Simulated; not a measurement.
# The interstitial F_i (void) in SiC (P6_3mc) at charge −1

Wanted: the geometry of F_i (void) at charge −1 in SiC (P6_3mc), and the states that it brings. We take a cell of 108 host atoms with 1 F put in.

Calculated with an electronic-structure code; plane-wave PAW DFT, r2SCAN; relaxation and single points of a defect supercell at fixed charge in a uniform background.

### Step 1. The starting structure

The cell holds 109 atoms: 54 Si, 54 C and 1 F. Cell: a = 9.236 Å, b = 9.236 Å, c = 15.108 Å, α = 90.0°, β = 90.0°, γ = 120.0°. It derives from SiC (space group P6_3mc). Nearest the centre at fractional (0.111, 0.222, 0.437): F109 at 0.00 Å, Si5 at 2.01 Å, Si53 at 2.01 Å, Si17 at 2.01 Å, C8 at 2.01 Å, C56 at 2.01 Å, C20 at 2.01 Å, Si74 at 2.37 Å. The cell carries charge −1.

Screening for the image-charge correction: ε∞ = (7.09, 7.09, 7.35), ε0 = (10.43, 10.43, 10.95), computed on the host (DFPT, PBEsol, on the r2SCAN cell), and a cell off the functional's own equilibrium shifts the ionic part.

The cell's shortest repeat is 9.2 Å.

### Step 2. Relaxing the atoms, r2SCAN

Random displacements of about 0.05 Å break the site symmetry at the start, so that the relaxation can reach a distorted minimum if there is one. Forces are taken at one point at (¼, ¼, ¼). The cell holds 1 electron more than the neutral one, with a uniform background that keeps it neutral on the whole.

Input file qm1.relax/input.yaml:

```yaml
crystal:
  lattice:
    - [3.07866498, 0.0, 0.0]
    - [-1.53933249, 2.66620208, 0.0]
    - [0.0, 0.0, 15.1078644]
  atoms:
    - { symbol: Si, position: [0.33333333, 0.66666667, 0.8329854] }
    - { symbol: Si, position: [0.66666667, 0.33333333, 0.3329854] }
    - { symbol: Si, position: [0.66666667, 0.33333333, 0.66650102] }
    - { symbol: Si, position: [0.33333333, 0.66666667, 0.16650102] }
    - { symbol: Si, position: [0.0, 0.0, 0.49972248] }
    - { symbol: Si, position: [0.0, 0.0, 0.99972248] }
    - { symbol: C, position: [0.0, 0.0, 0.87436694] }
    - { symbol: C, position: [0.0, 0.0, 0.37436694] }
    - { symbol: C, position: [0.33333333, 0.66666667, 0.70799668] }
    - { symbol: C, position: [0.66666667, 0.33333333, 0.20799668] }
    - { symbol: C, position: [0.66666667, 0.33333333, 0.54152848] }
    - { symbol: C, position: [0.33333333, 0.66666667, 0.04152848] }
  supercell: [3, 3, 1]
  defects:
    - { interstitial: { symbol: F, position: [0.111111, 0.222222, 0.437048] } }
total_charge: -1
basis:
  ecutwfc: 500
  xc_grid: 2
hamiltonian:
  xc: r2scan
  pseudopotentials: { kind: paw, paw: { folder: soft_1 } }
kpoints:
  mp_grid: { grid: [1, 1, 1], shift: [0.25, 0.25, 0.25] }
scf:
  occupations: { method: fixed }
  max_iter: 60
output:
  forces: true
  charged_corrections:
    epsilon: [7.09, 7.09, 7.35]
    static_epsilon: [10.43, 10.43, 10.95]
relax:
  f_tol: 0.02
  max_steps: 80
  random_displacement: { amplitude: 0.05, seed: 6191 }
checkpoint:
  write: "../qm1.relax.run"
  compress: false
  write_wavefunctions: true
  write_every: 100000
```

The run is started by

```console
$ dft run input.yaml --threads 4 --pin off --max-ram 15073MiB --backend cpu --events-out ev --progress --plain --runs-dir out
```

Numbers of over 12 decimals in the logs are rounded to 6 here.

Log:

```text
[... repeated set-up lines and file paths are left out, and long positions are rounded to six places ...]
Engine: dft, aarch64-unknown-linux-gnu
Pseudopotentials: kind: paw
Pseudopotential: Si, paw, valence charge 4, recommended cutoff 500 eV (meta_gga), soft_1/Si.paw
Pseudopotential: C, paw, valence charge 4, recommended cutoff 500 eV (meta_gga), soft_1/C.paw
Pseudopotential: F, paw, valence charge 7, recommended cutoff 500 eV (meta_gga), soft_1/F.paw
Functional definition: r2SCAN
  parameter k0 = 0.174
  parameter k1 = 0.065
  parameter a1 = 4.9479
  exchange = r2scan_x(k0 = k0, k1 = k1, a1 = a1)
  correlation = r2scan_c
Crystal: 109 atoms, lattice volume = 1116.095 Å³
Basis set: ecut = 500 eV, 28399 PW (Γ), exchange–correlation on 144×144×240 points (8 copies of the dense FFT grid, shifted against one another)
Bands: 329, of which v1, the nominal top of the filled ones, is band 220 counted from 1 (219 counted from 0)
Symmetry: 1 space group operations
k-points: 1
Non-local potential: Si, projectors of the file, l = 0: 2, l = 1: 2, l = 2: 1
Non-local potential: C, projectors of the file, l = 0: 2, l = 1: 2, l = 2: 1
Non-local potential: F, projectors of the file, l = 0: 2, l = 1: 2, l = 2: 1
PAW form: soft (Blöchl's): semilocal exchange-correlation on the pseudo side does not see the compensation charge
PAW frozen core: Si, regenerated for the run's functional (the file was generated under x = pbe(κ = 0.804, μ = 0.219515), c = pbe(β = 0.066725))
PAW frozen core: C, regenerated for the run's functional (the file was generated under x = pbe(κ = 0.804, μ = 0.219515), c = pbe(β = 0.066725))
PAW frozen core: F, regenerated for the run's functional (the file was generated under x = pbe(κ = 0.804, μ = 0.219515), c = pbe(β = 0.066725))
PAW one-centre angular grid: Si, 302 points (default); XC on 160 Gauss nodes
PAW one-centre angular grid: C, 302 points (default); XC on 219 of its mesh's 2255 points in the sphere
PAW one-centre angular grid: F, 302 points (default); XC on 160 Gauss nodes
Initial density: superposition of atomic densities (chi_scale 0.1, normalization cell, long waves 16 % of neutral atoms scaled as one to the charged cell's electrons (reshape's long-wave potential 1.16 eV rms, cloud 1.87 Å wide))
Initial wavefunctions: pseudopotential atomic-orbital guess
Functional: x = r2scan, c = r2scan; τ floored in thin density (d = 2e-4 eV/Å³)
SCF iter   1: F=—  HF=-49020.939602 eV  |F-HF|=—  |Δ(HF+E_count)|=         —  Δρ=1.86e-1  dr2=6.85e2  dr2_τ=3.44e1  ethr=3.10e-3  ⟨swp⟩=5.0  Hψ=1128  notcnv=0  defer=107
preconditioner: auto → Resta (q_TF=auto, 2.336 Å⁻¹)  ε∞=3.9  [insulator: Δε(μ)=0.046 eV  Ē_g=13.601 eV  n_scr=244 (ndim 8)  ℏωp=23.3 eV  f_vac=0.000  ε∞_Penn≈3.9]
SCF iter   2: F=—  HF=-48955.150623 eV  |F-HF|=—  |Δ(HF+E_count)|=    6.58e1  Δρ=1.10e-1  dr2=1.20e2  dr2_τ=1.25e1  ethr=3.10e-3  ⟨swp⟩=6.0  Hψ=1356  notcnv=0  defer=106
SCF iter   3: F=—  HF=-48929.691976 eV  |F-HF|=—  |Δ(HF+E_count)|=    2.55e1  Δρ=4.79e-2  dr2=2.69e1  dr2_τ=6.98e-1  ethr=3.10e-3  ⟨swp⟩=5.0  Hψ=793  notcnv=0  defer=107
SCF iter   4: F=—  HF=-48927.229995 eV  |F-HF|=—  |Δ(HF+E_count)|=    2.46e0  Δρ=1.96e-2  dr2=3.12e0  dr2_τ=1.68e-1  ethr=3.10e-3  ⟨swp⟩=4.0  Hψ=575  notcnv=0  defer=107
SCF iter   5: F=—  HF=-48926.889166 eV  |F-HF|=—  |Δ(HF+E_count)|=   3.41e-1  Δρ=6.34e-3  dr2=4.59e-1  dr2_τ=2.42e-2  ethr=7.10e-4  ⟨swp⟩=3.0  Hψ=562  notcnv=0  defer=106
SCF iter   6: F=—  HF=-48926.799585 eV  |F-HF|=—  |Δ(HF+E_count)|=   8.96e-2  Δρ=1.32e-3  dr2=2.40e-2  dr2_τ=1.19e-3  ethr=1.04e-4  ⟨swp⟩=3.0  Hψ=561  notcnv=0  defer=107
SCF iter   7: F=—  HF=-48926.798773 eV  |F-HF|=—  |Δ(HF+E_count)|=   8.13e-4  Δρ=3.22e-4  dr2=3.65e-3  dr2_τ=7.64e-5  ethr=5.45e-6  ⟨swp⟩=3.0  Hψ=448  notcnv=0  defer=107
SCF iter   8: F=—  HF=-48926.797911 eV  |F-HF|=—  |Δ(HF+E_count)|=   8.61e-4  Δρ=1.21e-4  dr2=2.29e-4  dr2_τ=1.48e-5  ethr=8.30e-7  ⟨swp⟩=2.0  Hψ=445  notcnv=0  defer=107
SCF iter   9: F=—  HF=-48926.797869 eV  |F-HF|=—  |Δ(HF+E_count)|=   4.24e-5  Δρ=5.43e-5  dr2=4.07e-5  dr2_τ=1.72e-6  ethr=5.20e-8  ⟨swp⟩=3.0  Hψ=451  notcnv=0  defer=107
SCF iter  10: F=-48926.797859 eV  HF=-48926.797860 eV  |F-HF|=5.73e-7  |Δ(HF+E_count)|=   9.24e-6  Δρ=9.40e-6  dr2=1.03e-6  dr2_τ=9.11e-8  ethr=2.27e-9  ⟨swp⟩=6.0  Hψ=1135  notcnv=0
SCF 1 converged in 10 iterations: F = -48926.797859 eV  dr2 = 1.03e-6
  greatest PAW one-centre occupation: 0.948 electrons in one spin orbital (limit 2), on the F atom at site 108 (counted from 0), in its partial waves of l = 0
relax step   1: F+E_penalty+E_count = -48926.79785899 eV  Δ(F+E_penalty+E_count) = +0.000e0 eV  max|allowed force component| = 4.539e0 eV/Å  Δτ_max = 0.0000 Å  (10 SCF iters, dr2 threshold 1.00e-5 eV, accepted)
[... the SCF cycles and remarks between the steps are left out from here to the last step ...]
relax step   2: F+E_penalty+E_count = -48930.21973770 eV  Δ(F+E_penalty+E_count) = -3.422e0 eV  max|allowed force component| = 2.192e0 eV/Å  Δτ_max = 0.1321 Å  (6 SCF iters, dr2 threshold 1.00e-4 eV, accepted)
relax step   3: F+E_penalty+E_count = -48931.42082433 eV  Δ(F+E_penalty+E_count) = -1.201e0 eV  max|allowed force component| = 3.145e-1 eV/Å  Δτ_max = 0.2000 Å  (5 SCF iters, dr2 threshold 1.00e-4 eV, accepted)
relax step   4: F+E_penalty+E_count = -48931.42536560 eV  Δ(F+E_penalty+E_count) = -4.541e-3 eV  max|allowed force component| = 2.951e-1 eV/Å  Δτ_max = 0.0283 Å  (5 SCF iters, dr2 threshold 6.18e-6 eV, accepted)
relax step   5: F+E_penalty+E_count = -48931.43607700 eV  Δ(F+E_penalty+E_count) = -1.071e-2 eV  max|allowed force component| = 3.078e-2 eV/Å  Δτ_max = 0.0147 Å  (5 SCF iters, dr2 threshold 5.44e-6 eV, accepted)
SCF iter   1: F=—  HF=-48931.437250 eV  |F-HF|=—  |Δ(HF+E_count)|=         —  Δρ=3.51e-4  dr2=1.53e-3  dr2_τ=1.56e-3  ethr=7.88e-6  ⟨swp⟩=5.0  Hψ=528  notcnv=0  defer=107
SCF iter   2: F=—  HF=-48931.437235 eV  |F-HF|=—  |Δ(HF+E_count)|=   1.42e-5  Δρ=1.93e-4  dr2=3.75e-4  dr2_τ=3.26e-6  ethr=3.47e-7  ⟨swp⟩=3.0  Hψ=601  notcnv=0  defer=107
SCF iter   3: F=—  HF=-48931.437185 eV  |F-HF|=—  |Δ(HF+E_count)|=   5.08e-5  Δρ=3.61e-5  dr2=1.01e-5  dr2_τ=7.44e-7  ethr=8.51e-8  ⟨swp⟩=2.0  Hψ=396  notcnv=0  defer=107
SCF iter   4: F=—  HF=-48931.436698 eV  |F-HF|=—  |Δ(HF+E_count)|=   4.87e-4  Δρ=8.79e-6  dr2=5.52e-7  dr2_τ=2.58e-8  ethr=2.30e-9  ⟨swp⟩=2.0  Hψ=435  notcnv=0  defer=104
SCF iter   5: F=-48931.436698 eV  HF=-48931.436698 eV  |F-HF|=1.27e-8  |Δ(HF+E_count)|=   3.48e-7  Δρ=2.02e-6  dr2=4.32e-8  dr2_τ=5.98e-9  ethr=2.27e-11  ⟨swp⟩=4.0  Hψ=992  notcnv=0
SCF 6 converged in 5 iterations: F = -48931.436698 eV  dr2 = 4.32e-8
relax step   6: F+E_penalty+E_count = -48931.43669825 eV  Δ(F+E_penalty+E_count) = -6.212e-4 eV  max|allowed force component| = 5.801e-3 eV/Å  Δτ_max = 0.0033 Å  (5 SCF iters, accepted)
NSCF: frozen V_eff on 1 k-points
the band table was solved once a step of the walk had ended and its energy, with any forces and stress, was formed, with the checks that follow a solve (1752 applications of the Hamiltonian). They found nothing against the state; [...]
iter 1 solved again at ethr=9.85e-12 eV; its pass at ethr=3.10e-3 eV (dr2=4.34e-8 eV) is discarded
SCF iter   1: F=—  HF=-48931.436698 eV  |F-HF|=—  |Δ(HF+E_count)|=         —  Δρ=2.03e-6  dr2=4.33e-8  dr2_τ=6.00e-9  ethr=9.85e-12  ⟨swp⟩=1.0  Hψ=915  notcnv=0
SCF iter   2: F=-48931.436698 eV  HF=-48931.436698 eV  |F-HF|=4.15e-9  |Δ(HF+E_count)|=  6.33e-10  Δρ=8.35e-7  dr2=5.60e-9  dr2_τ=4.67e-10  ethr=9.84e-12  ⟨swp⟩=4.0  Hψ=814  notcnv=0
SCF 7 converged in 2 iterations: F = -48931.436698 eV  dr2 = 5.60e-9
NSCF: frozen V_eff on 1 k-points
the band table was solved once a step of the walk had ended and its energy, with any forces and stress, was formed, with the checks that follow a solve (1069 applications of the Hamiltonian). They found nothing against the state; [...]
SCF converged after 2 iterations
Free energy (F): -48931.436698 eV
Harris-Foulkes:  -48931.436698 eV  (|F-HF|=4.15e-9)
Internal energy: -48931.436698 eV  (E = F + TS)
E sigma→0 (E₀):  -48931.436698 eV
Fermi energy:    9.245310 eV
--- Per-component energies (eV) ---
  E_band       = 1383.867911
  E_kinetic    = 7446.203642
  E_local      = -6025.654403  (includes V_loc(G=0)·N_el)
  E_nonlocal   = 2472.423774
  E_hartree    = 2133.819630
  E_xc         = -5570.746957
  E_vxc        = -6496.807725  (∫ρ·V_xc dr)
  E_paw        = -33684.840717  (= ΣΔE_a)
  E_vpaw       = -584.599997  (= ΣTr[D̂ρ^β])
  E_aug_tail   = 0.001101  (compensation charges beyond the density's cutoff)
  E_vtau       = 304.662232  (kinetic-family band-sum trace: ∫τ·v_τ [+ j·A + Jᵃ·Aᵃ] dr)
  E_ewald      = -15697.146200
  E_core_change = -5.496569  (= ΣΔE_core)
  E_smearing   = -0.000000  (= −TS)
  E_closure    = -0.000000  (closes the sum)
  E_deformation_potential = -18.162090  (in the stress; not in F)
  Σ components = -48931.436698   (vs F -48931.436698, Δ=0.00e0)
--- Forces (eV/Å), atoms counted from 1 ---
  atom   1  Si    -0.00019207    -0.00203702    -0.00315451
  atom   2  Si    -0.00032988     0.00368059     0.00237493
  [... 2 atoms left out ...]
  atom   5  Si     0.00246044     0.00100682     0.00272974
  [... 2 atoms left out ...]
  atom   8  C      0.00038700    -0.00025205     0.00166722
  [... 5 atoms left out ...]
  atom  14  Si    -0.00100812     0.00256843     0.00105604
  [... 2 atoms left out ...]
  atom  17  Si    -0.00124861    -0.00056231     0.00370672
  [... 2 atoms left out ...]
  atom  20  C     -0.00055498     0.00009244     0.00040827
  [... 32 atoms left out ...]
  atom  53  Si     0.00361183    -0.00062938     0.00502191
  [... 2 atoms left out ...]
  atom  56  C     -0.00138390    -0.00512624     0.00188910
  [... 17 atoms left out ...]
  atom  74  Si    -0.00104891     0.00151257     0.00000027
  [... 34 atoms left out ...]
  atom 109  F     -0.00254125    -0.00032291    -0.00465619
  max |Σ_I F_I| component: 5.51e-2 eV/Å
--- Charged-cell corrections in eV (Makov–Payne, q = -1.000 e, ε = [10.430, 10.430, 10.950]) ---
  F (periodic)     = -48931.436698  (uncorrected; the corrections below are reported, never added to it)
  E_corr1          = +0.166523  (monopole, q²α_M/2ε̄L, of the cell on which ε is isotropic)
  F Makov-Payne    = -48931.270176  (F + E_corr1; no measured alignment; for a localised charge, not one spread in a band: unchecked)
  no potential alignment in this run, which stands beside a crystal: run the host's input off dft write-host-input, and read the two finished runs by dft place-levels (neither reads a slab, a wire or a sheet, whose cell leaves a vacuum)
--- Band table (eV) ---
  k-point 0: bands = ["-17.7196", "-6.4112", "-6.0619", "-5.9424", [... 321 left out ...] "18.1846", "18.2290", "18.2779", "18.3125"]
--- Relaxed structure (6 steps of the walk, 6 accepted, 0 SCFs on fresh bases) ---
  F+E_penalty+E_count = -48931.43669825 eV   max|allowed force component| = 5.801e-3 eV/Å
  atoms:
    - { symbol: Si, position: [0.111489, 0.221760, 0.832721] }
    - { symbol: Si, position: [0.222085, 0.111142, 0.332303] }
    [... 2 atoms left out ...]
    - { symbol: Si, position: [0.001234, 0.003722, 0.499635] }
    [... 2 atoms left out ...]
    - { symbol: C, position: [-0.005103, -0.008091, 0.371048] }
    [... 5 atoms left out ...]
    - { symbol: Si, position: [0.222114, 0.445448, 0.332401] }
    [... 2 atoms left out ...]
    - { symbol: Si, position: [0.001063, 0.332238, 0.499840] }
    [... 2 atoms left out ...]
    - { symbol: C, position: [-0.004811, 0.338037, 0.371284] }
    [... 32 atoms left out ...]
    - { symbol: Si, position: [0.329462, 0.332039, 0.499612] }
    [... 2 atoms left out ...]
    - { symbol: C, position: [0.341370, 0.338430, 0.371019] }
    [... 17 atoms left out ...]
    - { symbol: Si, position: [0.887802, 0.111142, 0.332415] }
    [... 34 atoms left out ...]
    - { symbol: F, position: [0.110792, 0.222648, 0.457156] }
```

Wall time 3.7 min (4 threads of Arm Neoverse V1, shared host); peak memory 3 GiB.

Step by step:

| step | energy less that of the first step (eV) | largest force component (eV/Å) |
| --- | --- | --- |
| 1 | 0.0000 | 4.5394 |
| 2 | -3.4219 | 2.1917 |
| 3 | -4.6230 | 0.3145 |
| 4 | -4.6275 | 0.2951 |
| 5 | -4.6382 | 0.0308 |
| 6 | -4.6388 | 0.0058 |

The atoms that moved most (Å, from the sites as typed, ahead of the random displacement, the mean shift of all atoms taken out):

| atom | dx | dy | dz | length |
| --- | --- | --- | --- | --- |
| F109 | -0.004 | 0.003 | 0.301 | 0.302 |
| C23 | -0.003 | 0.081 | 0.064 | 0.104 |
| C83 | -0.071 | -0.037 | 0.064 | 0.103 |
| C11 | 0.063 | -0.036 | 0.061 | 0.095 |
| C20 | -0.066 | 0.038 | -0.049 | 0.090 |
| C56 | 0.051 | 0.041 | -0.053 | 0.084 |
| C8 | -0.009 | -0.065 | -0.052 | 0.084 |
| Si86 | -0.026 | 0.015 | -0.029 | 0.041 |

The largest force component ends at 0.0058 eV/Å, within the tolerance of 0.02 eV/Å. The energy fell by 4.64 eV, counted from the randomly displaced start.

Neighbours of F109 at the end:

| atom | distance (Å) |
| --- | --- |
| Si53 | 1.863 |
| Si5 | 1.865 |
| Si17 | 1.869 |
| C56 | 2.257 |
| C20 | 2.258 |
| C8 | 2.258 |
| C11 | 2.288 |
| C23 | 2.289 |
| C83 | 2.289 |

(Part 1 of 2 ends here.)

[Logs are printed without paths, hosts, clocks, repeated set-up lines and the standing remarks that a program may print on its own settings, such as how far it seeks lower states.]

[Hosts, paths, dates, database ids (printed as entryN), source tags and the programs' standing remarks are cut or masked in the printed files.]

[A defect's name tells the site on which it was built; relaxed atoms can leave that site.]

[For some hosts the program warned that the k-mesh of the response run may be too coarse for force constants and the static dielectric constant; such warnings are not shown here.]
